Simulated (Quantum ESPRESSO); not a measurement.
# Grüneisen parameters and expansion of CaF2 (Fm-3m), part 3 of 8

Wanted: mode Grüneisen parameters of CaF2 and a free-energy fit over volumes.

Experimental results on record:
- heat capacity C_P per formula unit 68.7 J/mol/K near room temperature (given in “High-Throughput Prediction of Finite-Temperature Properties using the Quasi-Harmonic Approximation”, 2016, arXiv:1603.06924)

Quantum ESPRESSO 7.5; DFT LDA, scalar-relativistic, plane waves, GBRV ultrasoft pseudopotentials.

So far. Step 2 (Probe on a coarse mesh): The start is under -6.4 GPa at this level and looks like an insulator or semiconductor on this mesh. Step 3 (Relaxation): After the last step pw.x solved the final cell once more on a basis chosen for it, which moves the energy without moving the atoms.

## 4. Ground state at this cell

A tight ground state at this cell gives the energy of this member; its pressure is the stress at this cutoff, which can carry an offset from the finite basis.

scf.in

```
&control
   calculation = 'scf'
   prefix = 'x'
   outdir = './tmp'
   pseudo_dir = './pseudo'
   tprnfor = .true.
   tstress = .true.
/
&system
   ibrav = 0
   nat = 3
   ntyp = 2
   ecutwfc = 45.0
   ecutrho = 270.0
   occupations = 'fixed'
   nbnd = 14
/
&electrons
   conv_thr = 1.0d-12
   mixing_beta = 0.7
   electron_maxstep = 100
/
ATOMIC_SPECIES
 Ca     40.0780  Ca.upf
 F      18.9984  F.upf
CELL_PARAMETERS angstrom
     0.000000000    2.663030350    2.663030350
     2.663030350    0.000000000    2.663030350
     2.663030350    2.663030350    0.000000000
ATOMIC_POSITIONS crystal
 Ca     0.000000000   0.000000000   0.000000000
 F      0.250000000   0.250000000   0.250000000
 F      0.750000000   0.750000000   0.750000000
K_POINTS automatic
 8 8 8 0 0 0
```

Command:

```sh
$ OMP_NUM_THREADS=1 mpirun -n 8 pw.x -nk 8 -in scf.in > scf.out
```

The program printed:

```text
[banner, memory and clock lines left out]
Program PWSCF v.7.5

     Message from routine setup:
     using ibrav=0 with symmetry is DISCOURAGED, use correct ibrav instead

     G-vector sticks info

     bravais-lattice index     =            0
     lattice parameter (alat)  =       7.1169  a.u.
     unit-cell volume          =     254.8913 (a.u.)^3
     number of atoms/cell      =            3
     number of atomic types    =            2
     number of electrons       =        24.00
     number of Kohn-Sham states=           14
     kinetic-energy cutoff     =      45.0000  Ry
     charge density cutoff     =     270.0000  Ry
     scf convergence threshold =      1.0E-12
     mixing beta               =       0.7000
     number of iterations used =            8  plain     mixing
     Exchange-correlation=  SLA  PZ   NOGX NOGC
                           (   1   1   0   0   0   0   0)

     celldm(1)=   7.116886  celldm(2)=   0.000000  celldm(3)=   0.000000
     celldm(4)=   0.000000  celldm(5)=   0.000000  celldm(6)=   0.000000

     crystal axes: (cart. coord. in units of alat)
               a(1) = (   0.000000   0.707107   0.707107 )
               a(2) = (   0.707107   0.000000   0.707107 )
               a(3) = (   0.707107   0.707107   0.000000 )

     reciprocal axes: (cart. coord. in units 2 pi/alat)
               b(1) = ( -0.707107  0.707107  0.707107 )
               b(2) = (  0.707107 -0.707107  0.707107 )
               b(3) = (  0.707107  0.707107 -0.707107 )

     PseudoPot. # 1 for Ca read from file:
     ./pseudo/Ca.upf
     Pseudo is Ultrasoft + core correction, Zval = 10.0
     Using radial grid of  845 points,  6 beta functions with:
                l(1) =   0
                l(2) =   0
                l(3) =   1
                l(4) =   1
                l(5) =   2
                l(6) =   2
     Q(r) pseudized with  8 coefficients,  rinner =    1.500   1.500   1.500
                                                       1.500   1.500

     PseudoPot. # 2 for F  read from file:
     ./pseudo/F.upf
     Pseudo is Ultrasoft, Zval =  7.0
     Using radial grid of  799 points,  4 beta functions with:
                l(1) =   0
                l(2) =   0
                l(3) =   1
                l(4) =   1
     Q(r) pseudized with  8 coefficients,  rinner =    0.950   0.950   0.950

     atomic species   valence    mass     pseudopotential
     Ca               10.00    40.07800     Ca( 1.00)
     F                 7.00    18.99840     F ( 1.00)

     48 Sym. Ops., with inversion, found

   Cartesian axes

     site n.     atom                  positions (alat units)
         1        Ca     tau(   1) = (   0.0000000   0.0000000   0.0000000  )
         2        F      tau(   2) = (   0.3535534   0.3535534   0.3535534  )
         3        F      tau(   3) = (   1.0606602   1.0606602   1.0606602  )

     number of k points=    29
                       cart. coord. in units 2pi/alat
        k(    1) = (   0.0000000   0.0000000   0.0000000), wk =   0.0039062
        k(    2) = (   0.0883883   0.0883883  -0.0883883), wk =   0.0312500
        k(    3) = (   0.1767767   0.1767767  -0.1767767), wk =   0.0312500
        k(    4) = (   0.2651650   0.2651650  -0.2651650), wk =   0.0312500
        k(    5) = (  -0.3535534  -0.3535534   0.3535534), wk =   0.0156250
        k(    6) = (   0.1767767   0.0000000   0.0000000), wk =   0.0234375
        k(    7) = (   0.2651650   0.0883883  -0.0883883), wk =   0.0937500
        k(    8) = (   0.3535534   0.1767767  -0.1767767), wk =   0.0937500
        k(    9) = (  -0.2651650  -0.4419417   0.4419417), wk =   0.0937500
        k(   10) = (  -0.1767767  -0.3535534   0.3535534), wk =   0.0937500
        k(   11) = (  -0.0883883  -0.2651650   0.2651650), wk =   0.0937500
        k(   12) = (   0.0000000  -0.1767767   0.1767767), wk =   0.0468750
        k(   13) = (   0.3535534   0.0000000   0.0000000), wk =   0.0234375
        k(   14) = (   0.4419417   0.0883883  -0.0883883), wk =   0.0937500
        k(   15) = (  -0.1767767  -0.5303301   0.5303301), wk =   0.0937500
        k(   16) = (  -0.0883883  -0.4419417   0.4419417), wk =   0.0937500
[...]
k(   22) = (   0.3535534   0.1767767   0.0000000), wk =   0.0937500
        k(   23) = (  -0.2651650  -0.4419417   0.6187184), wk =   0.1875000
        k(   24) = (  -0.1767767  -0.3535534   0.5303301), wk =   0.0937500
        k(   25) = (  -0.1767767  -0.5303301   0.7071068), wk =   0.0937500
        k(   26) = (  -0.0883883  -0.4419417   0.6187184), wk =   0.1875000
        k(   27) = (   0.0000000  -0.3535534   0.5303301), wk =   0.0937500
        k(   28) = (  -0.7071068   0.1767767  -0.0000000), wk =   0.0468750
        k(   29) = (  -0.7071068   0.3535534   0.0000000), wk =   0.0234375

     Dense  grid:    19195 G-vectors     FFT dimensions: (  40,  40,  40)

     Smooth grid:    10417 G-vectors     FFT dimensions: (  32,  32,  32)

     Check: negative core charge=   -0.000002

     Initial potential from superposition of free atoms

     starting charge      23.9953, renormalised to      24.0000
     Starting wfcs are   18 randomized atomic wfcs

     per-process dynamical memory:    20.5 Mb

     Self-consistent Calculation

     iteration #  1     ecut=    45.00 Ry     beta= 0.70
     Davidson diagonalization with overlap
     ethr =  1.00E-02,  avg # of iterations =  2.0

     total energy              =    -172.46142117 Ry
     estimated scf accuracy    <       0.29881188 Ry

     iteration #  2     ecut=    45.00 Ry     beta= 0.70
     Davidson diagonalization with overlap
     ethr =  1.25E-03,  avg # of iterations =  3.0

     total energy              =    -172.52846899 Ry
     estimated scf accuracy    <       0.32429840 Ry

     iteration #  3     ecut=    45.00 Ry     beta= 0.70
     Davidson diagonalization with overlap
     ethr =  1.25E-03,  avg # of iterations =  2.0

     total energy              =    -172.59314796 Ry
     estimated scf accuracy    <       0.00148091 Ry

     iteration #  4     ecut=    45.00 Ry     beta= 0.70
     Davidson diagonalization with overlap
     ethr =  6.17E-06,  avg # of iterations =  5.4

     total energy              =    -172.59404256 Ry
     estimated scf accuracy    <       0.00177535 Ry

     iteration #  5     ecut=    45.00 Ry     beta= 0.70
     Davidson diagonalization with overlap
     ethr =  6.17E-06,  avg # of iterations =  2.0

     total energy              =    -172.59435973 Ry
     estimated scf accuracy    <       0.00001141 Ry

     iteration #  6     ecut=    45.00 Ry     beta= 0.70
     Davidson diagonalization with overlap
     ethr =  4.76E-08,  avg # of iterations =  4.9

     total energy              =    -172.59436887 Ry
     estimated scf accuracy    <       0.00001811 Ry

     iteration #  7     ecut=    45.00 Ry     beta= 0.70
     Davidson diagonalization with overlap
     ethr =  4.76E-08,  avg # of iterations =  2.2

     total energy              =    -172.59437203 Ry
     estimated scf accuracy    <       0.00000016 Ry

     iteration #  8     ecut=    45.00 Ry     beta= 0.70
     Davidson diagonalization with overlap
     ethr =  6.71E-10,  avg # of iterations =  4.0

     total energy              =    -172.59437212 Ry
     estimated scf accuracy    <          2.2E-09 Ry

     iteration #  9     ecut=    45.00 Ry     beta= 0.70
     Davidson diagonalization with overlap
     ethr =  9.37E-12,  avg # of iterations =  3.0

     total energy              =    -172.59437212 Ry
     estimated scf accuracy    <          1.3E-09 Ry

     iteration # 10     ecut=    45.00 Ry     beta= 0.70
     Davidson diagonalization with overlap
     ethr =  5.51E-12,  avg # of iterations =  1.5

     total energy              =    -172.59437212 Ry
     estimated scf accuracy    <          3.3E-10 Ry

     iteration # 11     ecut=    45.00 Ry     beta= 0.70
     Davidson diagonalization with overlap
     ethr =  1.40E-12,  avg # of iterations =  2.0

     total energy              =    -172.59437212 Ry
     estimated scf accuracy    <          3.2E-12 Ry

     iteration # 12     ecut=    45.00 Ry     beta= 0.70
     Davidson diagonalization with overlap
     ethr =  1.00E-13,  avg # of iterations =  2.3

     End of self-consistent calculation

          k = 0.0000 0.0000 0.0000 (  1291 PWs)   bands (ev):

   -31.4639 -16.0362 -15.0975 -12.6461 -12.6461 -12.6461   1.2856   1.2856
     1.2856   3.4323   3.4323   3.4323  11.0605  13.0244

          k = 0.0884 0.0884-0.0884 (  1303 PWs)   bands (ev):

   -31.4558 -16.0910 -15.1488 -12.6554 -12.6554 -12.5596   1.3676   1.3676
     1.4436   3.2264   3.3506   3.3506  11.4804  13.0665

          k = 0.1768 0.1768-0.1768 (  1314 PWs)   bands (ev):

   -31.4362 -16.1872 -15.3130 -12.6776 -12.6776 -12.3398   1.5799   1.5799
     1.8155   2.7990   3.1468   3.1468  12.4058  13.1642

          k = 0.2652 0.2652-0.2652 (  1299 PWs)   bands (ev):

   -31.4164 -16.2343 -15.5261 -12.6995 -12.6995 -12.1112   1.8281   1.8281
     2.1685   2.4439   2.9181   2.9181  13.2555  13.2555

          k =-0.3536-0.3536 0.3536 (  1308 PWs)   bands (ev):

   -31.4082 -16.2352 -15.6319 -12.7085 -12.7085 -12.0151   1.9536   1.9536
     2.2861   2.3342   2.8038   2.8038  13.2910  13.2910

          k = 0.1768 0.0000 0.0000 (  1307 PWs)   bands (ev):

   -31.4531 -16.1132 -15.1574 -12.6693 -12.6693 -12.5134   1.3511   1.3511
     1.5930   2.9240   3.4448   3.4448  11.6179  12.9850

          k = 0.2652 0.0884-0.0884 (  1315 PWs)   bands (ev):

   -31.4373 -16.1982 -15.2767 -12.6949 -12.6646 -12.3568   1.4829   1.4950
     1.9791   2.4491   3.3337   3.3698  12.3007  13.0551

          k = 0.3536 0.1768-0.1768 (  1306 PWs)   bands (ev):

   -31.4176 -16.2418 -15.5019 -12.7168 -12.6313 -12.1754   1.6797   1.7031
     2.0801   2.4287   3.1140   3.1617  12.6627  13.4053

          k =-0.2652-0.4419 0.4419 (  1303 PWs)   bands (ev):

   -31.4055 -16.2130 -15.7000 -12.7226 -12.6097 -12.0638   1.6955   1.9400
     1.9911   2.6963   2.8837   3.0160  12.7983  13.3988

          k =-0.1768-0.3536 0.3536 (  1295 PWs)   bands (ev):

   -31.4083 -16.2087 -15.6728 -12.7088 -12.6061 -12.1034   1.6024   2.0557
     2.1008   2.5577   2.6885   3.1959  12.8116  13.3024

          k =-0.0884-0.2652 0.2652 (  1305 PWs)   bands (ev):

   -31.4242 -16.2151 -15.4514 -12.6835 -12.6220 -12.2707   1.4818   1.8433
     2.1834   2.3998   2.8311   3.3849  12.6442  13.1703

          k = 0.0000-0.1768 0.1768 (  1311 PWs)   bands (ev):

   -31.4439 -16.1565 -15.2415 -12.6613 -12.6539 -12.4500   1.3819   1.5497
     1.7368   2.8445   3.1143   3.4581  12.0426  13.0724

          k = 0.3536 0.0000 0.0000 (  1299 PWs)   bands (ev):

   -31.4270 -16.2802 -15.2977 -12.7251 -12.7251 -12.2055   1.5396   1.5396
     1.8742   2.3882   3.4358   3.4358  12.3660  13.4025

          k = 0.4419 0.0884-0.0884 (  1299 PWs)   bands (ev):

   -31.4111 -16.3308 -15.4514 -12.7504 -12.6872 -12.0724   1.4264   1.6988
     1.7019   2.8603   3.3262   3.3328  12.2635  13.6878

          k =-0.1768-0.5303 0.5303 (  1290 PWs)   bands (ev):

   -31.3991 -16.2639 -15.7138 -12.7562 -12.5468 -12.0513   1.2493   1.7860
     1.9224   3.0604   3.1638   3.2540  12.2617  13.6777

          k =-0.0884-0.4419 0.4419 (  1291 PWs)   bands (ev):

   -31.3979 -16.1086 -15.9199 -12.7391 -12.4048 -12.1625   1.2949   1.8092
     2.1800   2.6808   3.0169   3.4242  12.3502  13.5191

          k = 0.0000-0.3536 0.3536 (  1304 PWs)   bands (ev):

[...]
k = 0.5303-0.0000 0.0000 (  1298 PWs)   bands (ev):

[...]
k =-0.0884-0.6187 0.6187 (  1299 PWs)   bands (ev):

[...]
k = 0.0000-0.5303 0.5303 (  1296 PWs)   bands (ev):

[...]
k =-0.7071 0.0000 0.0000 (  1298 PWs)   bands (ev):

[...]
k = 0.3536 0.1768 0.0000 (  1307 PWs)   bands (ev):

   -31.4215 -16.2519 -15.4323 -12.7107 -12.6268 -12.2320   1.4805   1.7600
[...]
k =-0.2652-0.4419 0.6187 (  1299 PWs)   bands (ev):

   -31.4056 -16.2234 -15.6890 -12.7357 -12.5091 -12.1527   1.4977   1.6727
[...]
k =-0.1768-0.3536 0.5303 (  1286 PWs)   bands (ev):

   -31.3990 -16.1498 -15.8595 -12.7468 -12.4495 -12.1257   1.5033   1.5800
[...]
k =-0.1768-0.5303 0.7071 (  1289 PWs)   bands (ev):

   -31.3991 -16.3360 -15.6088 -12.7768 -12.6111 -11.9999   1.1271   1.6485
     1.9829   3.0874   3.2668   3.3884  12.1210  13.7803

          k =-0.0884-0.4419 0.6187 (  1294 PWs)   bands (ev):

   -31.3925 -16.2102 -15.8606 -12.7867 -12.4225 -12.0726   1.1095   1.5559
     2.2513   2.8156   3.3341   3.4963  12.1447  13.7234

          k = 0.0000-0.3536 0.5303 (  1296 PWs)   bands (ev):

   -31.3952 -16.0951 -15.9639 -12.7677 -12.2747 -12.2424   1.3072   1.4906
     2.4754   2.5079   3.2225   3.4805  12.2513  13.5830

          k =-0.7071 0.1768-0.0000 (  1298 PWs)   bands (ev):

   -31.3899 -16.3681 -15.6783 -12.8055 -12.6072 -11.9027   0.8109   1.7252
     2.1002   3.0618   3.3248   3.6604  11.9382  13.6822

          k =-0.7071 0.3536 0.0000 (  1316 PWs)   bands (ev):

   -31.3898 -16.0578 -16.0578 -12.8078 -12.2188 -12.2188   1.1793   1.3365
     2.5595   2.5595   3.3800   3.6010  12.1394  13.7245

     highest occupied, lowest unoccupied level (ev):     3.7048   11.0605

!    total energy              =    -172.59437212 Ry
     estimated scf accuracy    <          1.2E-13 Ry

     The total energy is the sum of the following terms:
     one-electron contribution =     -63.58616393 Ry
     hartree contribution      =      44.42204941 Ry
     xc contribution           =     -30.31414285 Ry
     ewald contribution        =    -123.11611476 Ry

     convergence has been achieved in  12 iterations

     Forces acting on atoms (cartesian axes, Ry/au):

     atom    1 type  1   force =     0.00000000    0.00000000    0.00000000
     atom    2 type  2   force =    -0.00000000   -0.00000000   -0.00000000
     atom    3 type  2   force =     0.00000000    0.00000000    0.00000000

     Total force =     0.000000     Total SCF correction =     0.000000

     Computing stress (Cartesian axis) and pressure

          total   stress  (Ry/bohr**3)                   (kbar)     P=       -0.09
  -0.00000060  -0.00000000  -0.00000000           -0.09       -0.00       -0.00
  -0.00000000  -0.00000060  -0.00000000           -0.00       -0.09       -0.00
  -0.00000000  -0.00000000  -0.00000060           -0.00       -0.00       -0.09

     XML data file, charge density, pseudopotentials, collected wavefunctions
```

Elapsed: 5.5 s, on 8 MPI ranks of Intel Xeon at 2.70GHz, shared host; 40 s of CPU time.

On a basis chosen for the relaxed cell the pressure is -0.009 GPa, small enough for phonons.

(Part 3 of 8 ends here.)

[Logs are printed without paths, hosts, clocks, repeated set-up lines and the standing remarks that a program may print on its own settings, such as how far it seeks lower states.]

[Hosts, paths, dates, database ids (printed as entryN), source tags and the programs' standing remarks are cut or masked in the printed files.]

[A step with changed settings may run another functional than the one named; its input shows which.]

[Of the runs on displaced cells, only some may be shown.]
